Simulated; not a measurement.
# Cost against accuracy in the optics of BeS, part 2 of 2

Aim: to see which settings the spectrum of BeS depends on, and what each costs. The cell comes from an older database entry, whose edges can differ from later determinations, mostly by under a per cent.

DFT, PBE, plane-wave PAW, default files, scalar-relativistic, independent-particle optical response without local fields.

So far. Step 3 (Sum at the mesh points, shifted, 11×11×11): ε∞ stays at 5.72 and the least direct gap goes from 5.65 to 5.63 eV, in 72 % of the base run's time. Step 4 (Functional r2SCAN): ε∞ goes from 5.72 to 5.22, the least direct gap goes from 5.65 to 6.23 eV, the onset goes from 5.65 to 6.23 eV and the main peak goes from 6.94 to 7.55 eV, at 1.7 times the base run's time.

The database entry behind the starting cell differs from later determinations by our own check (0.1 to 0.3 % short, probably kX units), so it need not match the best structure at ambient conditions.

## Step 6: All-electron LAPW (continued)

Level of this step: DFT, PBE, all-electron LAPW, scalar-relativistic, independent-particle optical response without local fields.

The runs together. The Im ε by photon energy; read off at these points:

| photon energy (eV) | base run | all-electron LAPW |
| --- | --- | --- |
| 5.00 | 0 | 0 |
| 5.50 | 0.378 | 0.371 |
| 6.00 | 9.21 | 8.16 |
| 6.50 | 16.3 | 15.9 |
| 6.85 | 23.8 | 23.5 |
| 7.00 | 24.5 | 21.7 |
| 7.50 | 14.1 | 16.6 |
| 8.00 | 10.9 | 11.2 |
| 8.50 | 8.51 | 7.27 |
| 9.00 | 6.18 | 7.60 |
| 9.50 | 4.61 | 3.86 |
| 10.00 | 3.51 | 2.50 |
| 10.50 | 2.70 | 3.09 |
| 11.00 | 2.25 | 3.40 |
| 11.50 | 2.29 | 1.94 |
| 12.00 | 1.89 | 1.88 |
| 12.50 | 1.72 | 1.60 |
| 13.00 | 1.54 | 1.88 |
| 13.50 | 1.20 | 1.20 |
| 14.00 | 1.00 | 0.869 |
| 14.50 | 0.855 | 0.872 |
| 15.00 | 0.800 | 0.751 |
| 15.50 | 0.641 | 0.686 |
| 16.00 | 0.583 | 0.550 |
| 16.50 | 0.526 | 0.413 |
| 17.00 | 0.471 | 0.487 |
| 17.50 | 0.425 | 0.545 |
| 18.00 | 0.384 | 0.319 |
| 18.50 | 0.319 | 0.274 |
| 19.00 | 0.317 | 0.298 |
| 19.50 | 0.365 | 0.419 |
| 20.00 | 0.352 | 0.367 |

ε∞ stays at 5.72 and the least direct gap stays at 5.65 eV, at about the same cost. This run lacks the estimate for the higher bands; the summed bands alone gave 5.72 in the other. Part of this change is the error of a sum at mesh points without interpolation, not the method.

## Step 7: Settings drawn wide

A setting or two is moved away from the usual value to see whether the spectrum cares.

This step: DFT, PBE, plane-wave PAW, default files, scalar-relativistic, independent-particle optical response without local fields.

The input, input.yaml:

```yaml
crystal:
  lattice:
    - [0.0, 2.425, 2.425]
    - [2.425, 0.0, 2.425]
    - [2.425, 2.425, 0.0]
  atoms:
    - { symbol: S, position: [0.75, 0.75, 0.75] }
    - { symbol: Be, position: [0.0, 0.0, 0.0] }
kpoints:
  mp_grid: { grid: [8, 8, 8], shift: [0.5, 0.5, 0.5] }
scf:
  occupations: { method: fixed }
  eigensolver: { kind: davidson }
hamiltonian:
  xc: pbe
  pseudopotentials: { kind: paw }
  dispersion: d4
output:
  optics:
    e_range: [0, 20]
    de: 0.05
    sigma: 0.15
    nscf_kmesh: { grid: [11, 11, 11] }
    bands: auto
```

On the command line:

```sh
dft run input.yaml --threads 2 --pin off --max-ram 5120MiB --backend cpu --events-out ev --progress --plain --runs-dir out
```

Numbers of over 12 decimals in the logs are rounded to 6 here.

The program printed:

```text
[...]
Crystal: 2 atoms, lattice volume = 28.521 Å³
Basis set: ecut = 420 eV, 537 PW (Γ)
Bands: 8, of which v1, the nominal top of the filled ones, is band 4 counted from 1 (3 counted from 0)
[...]
k-points: 60 of 512 (time reversal used)
[...]
SCF 1 converged in 8 iterations: F = -997.490304 eV  dr2 = 3.05e-12
[...]
SCF converged after 8 iterations
Free energy (F): -997.490304 eV
[...]
Fermi energy:    5.285441 eV
[...]
(head of the table of spectra)
# eps_inf(xx yy zz) = 5.723976 5.723976 5.723976
# eps_inf_bands = all
# eps_inf_summed_bands(xx yy zz) = 5.716284 5.716284 5.716284
# eps_inf_completed(xx yy zz) = 5.723976 5.723976 5.723976
# k_sum = mesh_cells
# eps2_relative_error = 0.0007
# eps_inf_relative_error = 0.0037
# f_sum_n_eff(xx yy zz) = 6.938928 6.938928 6.938928 of n_electrons = 8.000000
# f_sum_n_eff_momentum_only(xx yy zz) = 9.044849 9.044849 9.044849
# n_bands = 23
# n_bands_set_by = photon_energy
# valid_up_to_ev = 33.872081
# evaluated_top_ev = 50.550000
# all_electron_strengths = true
# band_completion = completed
# lanczos_steps = 6
# wanted_up_to_ev = 25.647861
# change_inside_cells = 0.0000 (estimated)
```

The job ended after 26 s (2 threads of Arm Neoverse V1, shared host; peak memory 0.53 GiB; 51 s of CPU time).

Read-outs, printed or worked out from the files:

| Property | Result |
| --- | --- |
| electronic dielectric constant ε∞, mean over x, y and z (by symmetry where fewer were run) | 5.724 |
| absorption onset, first axis (α over 10⁴ cm⁻¹, or the direct gap if that lies higher) | 5.652 eV |
| main peak of Im epsilon, first axis | 6.943 eV |
| least direct gap on the mesh | 5.652 eV |
| bands summed | 23 |
| spectra valid up to | 33.87 eV |
| electrons in the f-sum | 6.939 |

The runs together. Table of Im ε by photon energy; read off at these points:

| photon energy (eV) | base run | settings drawn wide |
| --- | --- | --- |
| 5.0 | 0 | 0 |
| 5.5 | 0.378 | 0.378 |
| 6.0 | 9.21 | 9.21 |
| 6.5 | 16.3 | 16.3 |
| 7.0 | 24.5 | 24.5 |
| 7.5 | 14.1 | 14.1 |
| 8.0 | 10.9 | 10.9 |
| 8.5 | 8.51 | 8.51 |
| 9.0 | 6.18 | 6.18 |
| 9.5 | 4.61 | 4.61 |
| 10.0 | 3.51 | 3.51 |
| 10.5 | 2.70 | 2.70 |
| 11.0 | 2.25 | 2.25 |
| 11.5 | 2.29 | 2.29 |
| 12.0 | 1.89 | 1.89 |
| 12.5 | 1.72 | 1.72 |
| 13.0 | 1.54 | 1.54 |
| 13.5 | 1.20 | 1.20 |
| 14.0 | 1.00 | 1.00 |
| 14.5 | 0.855 | 0.855 |
| 15.0 | 0.800 | 0.800 |
| 15.5 | 0.641 | 0.641 |
| 16.0 | 0.583 | 0.583 |
| 16.5 | 0.526 | 0.526 |
| 17.0 | 0.471 | 0.471 |
| 17.5 | 0.425 | 0.425 |
| 18.0 | 0.384 | 0.384 |
| 18.5 | 0.319 | 0.319 |
| 19.0 | 0.317 | 0.317 |
| 19.5 | 0.365 | 0.365 |
| 20.0 | 0.352 | 0.352 |

ε∞ stays at 5.72, the least direct gap stays at 5.65 eV, the onset stays at 5.65 eV and the main peak stays at 6.94 eV, at 2.8 times the base run's time.

## Step 8: Cost and result

Missteps, static runs and runs along another axis are left out of this table.

Times are for 2 threads of Arm Neoverse V1, shared host. The series side by side:

| no. | run | electronic dielectric constant ε∞, mean over x, y and z (by symmetry where fewer were run) | least direct gap on the mesh (eV) | time | memory (GiB) |
| --- | --- | --- | --- | --- | --- |
| 1 | spectrum | 5.724 | 5.652 | 9.3 s | 0.42 |
| 2 | sum at the mesh points, shifted, 11×11×11 (k not converged) | 5.725 | 5.634 | 6.7 s | 0.31 |
| 3 | functional r2SCAN | 5.219 | 6.227 | 16 s | 0.5 |
| 4 | all-electron LAPW (k not converged) | 5.719 | 5.653 | 11 s | 0.26 |
| 5 | settings drawn wide | 5.724 | 5.652 | 26 s | 0.53 |

## Step 9: Results

```yaml
electronic_dielectric_constant_eps_infinity_mean_over_x_y_and_z_by_symmetry_where_fewer_were_run_independent_particles: 5.72
absorption_onset_first_axis_alpha_over_1e4_cm_minus1_or_the_direct_gap_if_that_lies_higher: 5.65 eV
main_peak_of_im_epsilon_first_axis: 6.94 eV
```

What this shows: ε∞, missteps apart, moves most in “functional r2SCAN” (-9 %). It changes by under 1 % in “all-electron LAPW”, “sum at the mesh points, shifted, 11×11×11” and “settings drawn wide”. Lines 0.15 eV wide carry a tail of absorption under the direct gap, past the threshold already at 5.44 eV. Across the runs of step 8 the electronic dielectric constant ε∞, mean over x, y and z (by symmetry where fewer were run) runs from 5.22 (functional r2SCAN) to 5.72 (sum at the mesh points, shifted, 11×11×11 (k not converged)), while the wall time spans a factor of 3.9. Excitons and phonon-assisted transitions are missing, and so are local fields; PBE gaps are as a rule too small, which pulls the onset down and ε∞ up. In the base run ε includes the program's bounded estimate of what the bands above those summed add. Besides steps told in other documents, this task had 1 step that ran out of time; those not told in a step above aren't shown.

[Logs are printed without paths, hosts, clocks, repeated set-up lines and the standing remarks that a program may print on its own settings, such as how far it seeks lower states.]

[Hosts, paths, dates, database ids (printed as entryN), source tags and the programs' standing remarks are cut or masked in the printed files.]
